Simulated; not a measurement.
# CdF2 (model structure): converging an optical spectrum

Aim: the cheapest settings that give the static response of CdF2 (model structure) within 1 % of the best run.

Main program and level: unnamed code; DFT, PBE, plane-wave PAW, default files, scalar-relativistic, independent-particle optical response without local fields.

## Step 1: The structure

The cell holds 3 atoms: 1 Cd and 2 F. Cell: a = 3.128 Å, b = 3.128 Å, c = 28.211 Å, α = 90.0°, β = 90.0°, γ = 90.0°. All Cl replaced by F in a single layer of CdCl2. Vacuum lies along c. The height across the vacuum is the one that the program set for its solve, not the one typed.

## Step 2: Relaxation

The structure was built or cut out here, so it is relaxed before any spectrum is computed.

The input, input.yaml:

```yaml
crystal:
  lattice:
    - [3.12810118, 0.0, 0.0]
    - [0.0, 3.12810118, 0.0]
    - [0.0, 0.0, 18.87485745]
  atoms:
    - { symbol: Cd, position: [0.0, 0.0, 0.5] }
    - { symbol: F, position: [0.5, 0.0, 0.44157016] }
    - { symbol: F, position: [0.0, 0.5, 0.55842984] }
  periodic: [true, true, false]
kpoints:
  mp_grid: { grid: [7, 7, 1] }
scf:
  occupations: { method: fermi_dirac, width: 0.05 }
hamiltonian:
  xc: pbe
  pseudopotentials: { kind: paw }
output:
  forces: true
  stress: true
relax:
  f_tol: 0.02
  max_steps: 50
  cell: {}
```

Command:

```bash
dft run input.yaml --threads 4 --pin off --max-ram 8192MiB --backend cpu --events-out ev --progress --plain --runs-dir out
```

Numbers of over 12 decimals in the logs are rounded to 6 here.

Output:

```text
[...]
--- Relaxed structure (13 steps of the walk, 13 accepted, 4 SCFs on fresh bases) ---
  F+E_penalty+E_count = -9871.50708517 eV   max|allowed force component| = 1.375e-3 eV/Å   (the final SCF, on the basis selected at the relaxed cell)
  cell:  # Å, volume = 420.7502 Å³
    - [3.861888, 0, 0]
    - [0, 3.861888, 0.0]
    - [0, 0.0, 28.211420]
  atoms:
    - { symbol: Cd, position: [0, 0, 0.334525] }
    - { symbol: F, position: [0.500000, 0, 0.301332] }
    - { symbol: F, position: [0, 0.500000, 0.367718] }
[key lines of the parts left out:]
SCF converged after 6 iterations
Free energy (F): -9871.507085 eV
Fermi energy:    -6.473571 eV
P = ½ c Tr σ = 0.0129 N/m
```

Run time: 27 s. Hardware: 4 threads of Arm Neoverse V1, shared host; peak memory 0.6 GiB; 98 s of CPU time.

The relaxation ends with a largest force component of 0.0014 eV/Å.

## Step 3: Ground state and bands

The self-consistent density comes first; it also tells whether there is a gap, which decides the occupations and the need for a Drude term.

The input, input.yaml:

```yaml
crystal:
  lattice:
    - [3.8618883452, 0.0, 0.0]
    - [0.0, 3.8618883452, 0.0]
    - [0.0, 0.0, 16.87]
  atoms:
    - { symbol: Cd, position: [0.0, 0.0, 0.5] }
    - { symbol: F, position: [0.5, 0.0, 0.444492133] }
    - { symbol: F, position: [0.0, 0.5, 0.555507867] }
kpoints:
  mp_grid: { grid: [6, 6, 1] }
  band_path:
    path: [[0.5, 0.5, 0.0], [0.0, 0.0, 0.0], [0.0, 0.5, 0.0], [0.5, 0.5, 0.0]]
    npoints: 16
scf:
  occupations: { method: fermi_dirac, width: 0.05 }
  n_extra_bands: 7
hamiltonian:
  xc: pbe
  pseudopotentials: { kind: paw }
output:
  forces: true
  stress: true
  populations: true
  write_bands: true
```

Output:

```text
[...]
Crystal: 3 atoms, lattice volume = 251.602 Å³
Basis set: ecut = 420 eV, 4961 PW (Γ), exchange–correlation on 54×54×240 points (8 copies of the dense FFT grid, shifted against one another)
Bands: 24, of which v1, the nominal top of the filled ones, is band 17 counted from 1 (16 counted from 0)
[...]
k-points: 10 of 36
[...]
SCF 1 converged in 7 iterations: F = -9871.507245 eV  dr2 = 7.90e-9
[...]
SCF converged after 7 iterations
Free energy (F): -9871.507245 eV
[...]
Fermi energy:    -4.156153 eV
[...]
```

It took 4.8 s on 4 threads; peak memory 0.53 GiB.

There is a gap, 3.82 eV on the path, so no carriers' term is needed.

## Step 4: Spectrum

With the density converged, the vertical transitions are summed over the zone.

input.yaml, the sections that differ from step 3:

```yaml
kpoints:
  mp_grid: { grid: [6, 6, 1] }
scf:
  occupations: { method: fixed }
output:
  optics:
    e_range: [0, 15]
    de: 0.05
    sigma: 0.15
    nscf_kmesh: { grid: [14, 14, 1] }
    bands: { spectra_wanted_up_to: 15 }
# crystal, hamiltonian: as in step 3
```

Output:

```text
[...]
Crystal: 3 atoms, lattice volume = 251.602 Å³
Basis set: ecut = 420 eV, 4961 PW (Γ)
Bands: 21, of which v1, the nominal top of the filled ones, is band 17 counted from 1 (16 counted from 0)
[...]
k-points: 10 of 36
[...]
SCF 1 converged in 9 iterations: F = -9871.507320 eV  dr2 = 3.10e-12
[...]
SCF converged after 9 iterations
Free energy (F): -9871.507320 eV
[...]
Fermi energy:    -6.127731 eV
[...]
(head of the table of spectra)
# eps_inf(xx yy zz) = 1.347639 1.347639 1.285919
# eps_inf_bands = all
# eps_inf_summed_bands(xx yy zz) = 1.278908 1.278908 1.218940
# eps_inf_completed(xx yy zz) = 1.347639 1.347639 1.285919
# k_sum = mesh_cells
# eps2_relative_error = 0.0005
# eps_inf_relative_error = 0.0055
# f_sum_n_eff(xx yy zz) = 6.733309 6.733309 6.769619 of n_electrons = 34.000000
# f_sum_n_eff_momentum_only(xx yy zz) = 5.002918 5.002918 4.898425
# n_bands = 50
# n_bands_set_by = photon_energy
# valid_up_to_ev = 20.336337
# evaluated_top_ev = 121.600000
# all_electron_strengths = true
# band_completion = completed
# lanczos_steps = 9
# wanted_up_to_ev = 15.000000
# change_inside_cells = 0.0005 (estimated)
```

Run time: 32 s. Hardware: 4 threads; peak memory 1 GiB; 2.1 min of CPU time.

Absorbance of the free sheet, E ∥ x or y against photon energy; read off at these points:

```
photon energy (eV)  absorbance of the free sheet, E ∥ x or y (%)
              3.50                                             0
              4.00                                         0.498
              4.50                                          1.29
              5.00                                          1.17
              5.50                                          1.30
              6.00                                          1.35
              6.50                                          1.53
              6.75                                          1.85
              7.00                                          1.41
              7.50                                          1.26
              8.00                                         0.865
              8.50                                          1.64
              9.00                                          1.78
              9.50                                          2.73
              9.90                                          3.36
             10.00                                          3.24
             10.50                                          2.86
             10.85                                          3.19
             11.00                                          3.00
             11.50                                          2.36
             12.00                                          2.22
             12.50                                          2.64
             13.00                                          3.04
             13.50                                          3.12
             13.90                                          4.14
             14.00                                          3.88
             14.50                                          2.50
             15.00                                          2.43
```

The most distinct maxima of the absorbance of the free sheet, E ∥ x or y lie at 6.75, 9.90 and 13.90 eV, the highest at 13.9 eV. 

## Step 5: K-mesh of the sum at mesh points

A plain sum over mesh points converges slowly, because sharp features of the joint density of states are sampled at few places.

input.yaml: that of step 4 with these lines changed.

```diff
@@ -21,3 +21,4 @@
     sigma: 0.15
-    nscf_kmesh: { grid: [14, 14, 1] }
+    nscf_kmesh: { grid: [6, 6, 1] }
+    kdotp_interpolation: "off"
     bands: { spectra_wanted_up_to: 15 }
```

The other runs of the series differ from it in this setting alone.

```
k-mesh of the sum at mesh points  static polarisability along x (Å)  against the last (%)  curve against the last (%)   time  memory (GiB)
                           6×6×1                             0.4667                 +0.02                        26.1  7.3 s          0.54
                           8×8×1                             0.4666                 +0.00                        12.3   10 s          0.56
                         10×10×1                             0.4666                 +0.00                         9.2   13 s           0.6
                         14×14×1                             0.4666                 -0.00                         4.3   21 s          0.78
                         19×19×1                             0.4666                 +0.00                         2.2   31 s             1
                         25×25×1                             0.4666                 +0.00                         0.0   49 s           1.4
```

The curve's departure is the area between Im ε of a run and of the last, over the area under the last, as far as both reach. Times are for 4 threads of Arm Neoverse V1, shared host.

The absorbance of the free sheet has structure finer than the step of the table below, so its rows give means over 0.5 eV, whole bins alone (the curve runs from 0 to 15 eV). Peaks (eV: height): 6×6×1 9.00: 2.58, 9.60: 3.42, 10.55: 4.24, 11.00: 3.84, 12.30: 3.49, 12.70: 4.40, 14.00: 4.59; 14×14×1 6.75: 1.82, 9.90: 3.47, 13.95: 4.38; 25×25×1 6.75: 1.85, 9.90: 3.36, 13.85: 4.16.

The runs together. Table of absorbance of the free sheet by photon energy; means over each step:

```
photon energy (eV)  6×6×1 (%)  14×14×1 (%)  25×25×1 (%)
               3.0          0            0            0
               3.5     6.6e-4       7.0e-4       7.5e-4
               4.0      0.560        0.608        0.603
               4.5       1.54         1.28         1.29
               5.0      0.964         1.22         1.20
               5.5       1.30         1.30         1.31
               6.0       1.62         1.32         1.35
               6.5       1.32         1.59         1.57
               7.0       1.28         1.52         1.52
               7.5       1.64         1.27         1.26
               8.0      0.692        0.942        0.959
               8.5       1.67         1.57         1.60
               9.0       1.97         1.87         1.85
               9.5       2.77         2.70         2.71
              10.0       2.71         3.16         3.14
              10.5       3.37         2.89         2.90
              11.0       3.16         2.93         2.95
              11.5       1.78         2.42         2.37
              12.0       1.90         2.21         2.24
              12.5       3.41         2.62         2.67
              13.0       3.39         3.03         3.01
              13.5       2.15         3.19         3.18
              14.0       3.74         3.80         3.82
              14.5       3.24         2.77         2.70
```

Even the cheapest run, 6×6×1, lies within 1 % of the last. The whole curve is within 5 % from 14×14×1 on.

## Step 6: K-mesh with k·p interpolation

Interpolation inside the mesh's cells should converge on much coarser meshes.

input.yaml: that of step 5 with these lines changed.

```diff
@@ -22,3 +22,2 @@
     nscf_kmesh: { grid: [6, 6, 1] }
-    kdotp_interpolation: "off"
     bands: { spectra_wanted_up_to: 15 }
```

The other runs of the series differ from it in this setting alone.

```
k-mesh with k·p interpolation  static polarisability along x (Å)  against the last (%)  main peak (eV)  curve against the last (%)  time  memory (GiB)
                        6×6×1                             0.4666                 +0.01           13.88                         0.1  12 s          0.83
                        8×8×1                             0.4668                 +0.05           13.88                         0.1  16 s          0.84
                      10×10×1                             0.4665                 -0.03           13.88                         0.1  21 s          0.91
                      14×14×1                             0.4667                 +0.02           13.88                         0.1  32 s             1
                      20×20×1                             0.4666                 +0.00           13.88                         0.0  46 s           1.4
```

Times are for 4 threads of Arm Neoverse V1, shared host.

The runs together. Absorbance of the free sheet against photon energy; read off at these points:

```
photon energy (eV)  6×6×1 (%)  10×10×1 (%)  20×20×1 (%)
              3.50          0            0            0
              4.00      0.498        0.498        0.498
              4.50       1.29         1.29         1.29
              5.00       1.17         1.17         1.17
              5.50       1.30         1.30         1.30
              6.00       1.35         1.35         1.35
              6.50       1.53         1.53         1.53
              6.75       1.85         1.85         1.85
              7.00       1.41         1.41         1.41
              7.50       1.26         1.26         1.26
              8.00      0.866        0.865        0.865
              8.50       1.64         1.64         1.64
              9.00       1.78         1.78         1.78
              9.50       2.73         2.73         2.73
              9.90       3.36         3.36         3.36
             10.00       3.24         3.23         3.23
             10.50       2.86         2.86         2.86
             10.85       3.19         3.19         3.18
             11.00       3.00         3.00         3.00
             11.50       2.36         2.36         2.36
             12.00       2.22         2.22         2.22
             12.50       2.64         2.63         2.64
             13.00       3.04         3.04         3.04
             13.50       3.12         3.11         3.12
             13.90       4.14         4.13         4.14
             14.00       3.88         3.88         3.87
             14.50       2.51         2.50         2.50
             15.00       2.43         2.43         2.43
```

Even the cheapest run, 6×6×1, lies within 1 % of the last. The whole curve is within 5 % from 6×6×1 on.

## Step 7: Number of bands

Each empty band adds transitions at higher energy and a little to the static response.

input.yaml: that of step 6 with these lines changed.

```diff
@@ -21,3 +21,3 @@
     sigma: 0.15
-    nscf_kmesh: { grid: [6, 6, 1] }
-    bands: { spectra_wanted_up_to: 15 }
+    nscf_kmesh: { grid: [14, 14, 1] }
+    bands: { spectra_wanted_up_to: 6 }
```

The other runs of the series differ from it in this setting alone.

```
number of bands  polarisability from the summed bands alone (angstrom)  against the last (%)     time  memory (GiB)
       23 bands                                                 0.2748                -40.00     20 s          0.78
       31 bands                                                 0.3344                -26.98     23 s          0.85
       50 bands                                                 0.3744                -18.23     32 s             1
      103 bands                                                 0.4283                 -6.46     51 s           1.4
      213 bands                                                 0.4579                 +0.00  2.2 min           2.1
```

Times are for 4 threads of Arm Neoverse V1, shared host.

The runs together. Absorbance of the free sheet, 23 bands = 50 bands = 213 bands against photon energy; read off at these points:

```
photon energy (eV)  absorbance of the free sheet, 23 bands = 50 bands = 213 bands (%)
              3.60                                                             1.1e-4
              3.80                                                             0.0262
              4.00                                                              0.498
              4.20                                                               1.34
              4.30                                                               1.40
              4.40                                                               1.35
              4.60                                                               1.23
              4.80                                                               1.13
              5.00                                                               1.17
              5.20                                                               1.32
              5.40                                                               1.31
              5.60                                                               1.30
              5.80                                                               1.31
              6.00                                                               1.35
              6.20                                                               1.38
              6.40                                                               1.44
              6.60                                                               1.67
```

The last two runs still differ by 6.5 %, so the number of bands isn't converged to 1 % within this series. With the program's estimate for the higher bands added, the runs give 0.4666 to 0.4670, so the estimate removes most of this error.

## Step 8: Basis size

The basis has to describe filled and empty states alike.

input.yaml: that of step 7 with these lines changed.

```diff
@@ -16,2 +16,4 @@
   pseudopotentials: { kind: paw }
+basis:
+  ecutwfc: 230.0
 output:
@@ -22,2 +24,2 @@
     nscf_kmesh: { grid: [14, 14, 1] }
-    bands: { spectra_wanted_up_to: 6 }
+    bands: { spectra_wanted_up_to: 15 }
```

The other runs of the series differ from it in this setting alone.

```
basis size  static polarisability along x (Å)  against the last (%)  main peak (eV)  curve against the last (%)  time  memory (GiB)
    230 eV                             0.4348                 -6.83           14.19                        10.6  14 s          0.79
    290 eV                             0.4579                 -1.88           13.96                         2.9  18 s          0.87
    360 eV                             0.4663                 -0.08           13.89                         0.5  23 s          0.97
    420 eV                             0.4667                 -0.00           13.88                         0.2  32 s             1
    520 eV                             0.4667                 -0.01           13.88                         0.1  40 s           1.2
    670 eV                             0.4667                 +0.00           13.88                         0.0  60 s           1.5
```

Times are for 4 threads of Arm Neoverse V1, shared host.

From 360 eV on, the result stays within 1 % of the last run, at 39 % of its time. The whole curve is within 5 % from 290 eV on.

## Step 9: K-mesh of the static perturbation run

This series holds local fields and the functional's kernel, unlike the sums above. Perturbation theory needs no empty bands, but the field response converges with the mesh more slowly than the energy.

The input, input.yaml:

```yaml
crystal:
  lattice:
    - [3.8618883452, 0.0, 0.0]
    - [0.0, 3.8618883452, 0.0]
    - [0.0, 0.0, 16.87]
  atoms:
    - { symbol: Cd, position: [0.0, 0.0, 0.5] }
    - { symbol: F, position: [0.5, 0.0, 0.444492133] }
    - { symbol: F, position: [0.0, 0.5, 0.555507867] }
  periodic: [true, true, false]
kpoints:
  mp_grid: { grid: [4, 4, 1] }
scf:
  occupations: { method: fixed }
hamiltonian:
  xc: pbe
  pseudopotentials: { kind: paw }
dielectric:
  field_mesh: kpoints
```

The other runs of the series differ from it in this setting alone.

```
k-mesh of the static perturbation run  static polarisability along x (Å)  against the last (%)  time  memory (GiB)
                                4×4×1                             0.4355                 -0.53  15 s           0.8
                                5×5×1                             0.4373                 -0.11  21 s          0.86
                                7×7×1                             0.4378                 +0.00  38 s           1.1
                              10×10×1                             0.4378                 +0.00  78 s           1.7
```

Times are for 4 threads of Arm Neoverse V1, shared host.

Even the cheapest run, 4×4×1, lies within 1 % of the last.

## Step 10: Summary of results

| Quantity | Value |
| --- | --- |
| k-mesh of the sum at mesh points | 6×6×1 (0.4667 Å, 7.3 s) |
| k-mesh with k·p interpolation | 6×6×1 (0.4666 Å, 12 s) |
| number of bands | not converged (0.4579 angstrom, 2.2 min) |
| basis size | 360 eV (0.4663 Å, 23 s) |
| k-mesh of the static perturbation run | 4×4×1 (0.4355 Å, 15 s) |

Settings that hold the static response within 1 %: basis size: 360 eV; k-mesh of the static perturbation run: 4×4×1; k-mesh of the sum at mesh points: 6×6×1; k-mesh with k·p interpolation: 6×6×1. Not converged here: number of bands (summed bands alone). The static response is most sensitive to the number of bands (summed bands alone), where the cheapest run is off by 40.0 %. For the whole curve within 5 %: k-mesh of the sum at mesh points: 14×14×1; k-mesh with k·p interpolation: 6×6×1; basis size: 290 eV. Converging each setting alone doesn't prove that they hold together. Convergence concerns the numerics only. In the base spectrum excitons and phonon-assisted transitions are missing, and so are local fields; PBE gaps are as a rule too small, which pulls the onset down and the polarisability up. In the base run ε includes the program's bounded estimate of what the bands above those summed add. In the base run the cell is 16.9 Å high, and the in-plane polarisability is (ε − 1) times that height over 4π; a run in another cell uses its own height.

[Logs are printed without paths, hosts, clocks, repeated set-up lines and the standing remarks that a program may print on its own settings, such as how far it seeks lower states.]

[Hosts, paths, dates, database ids (printed as entryN), source tags and the programs' standing remarks are cut or masked in the printed files.]
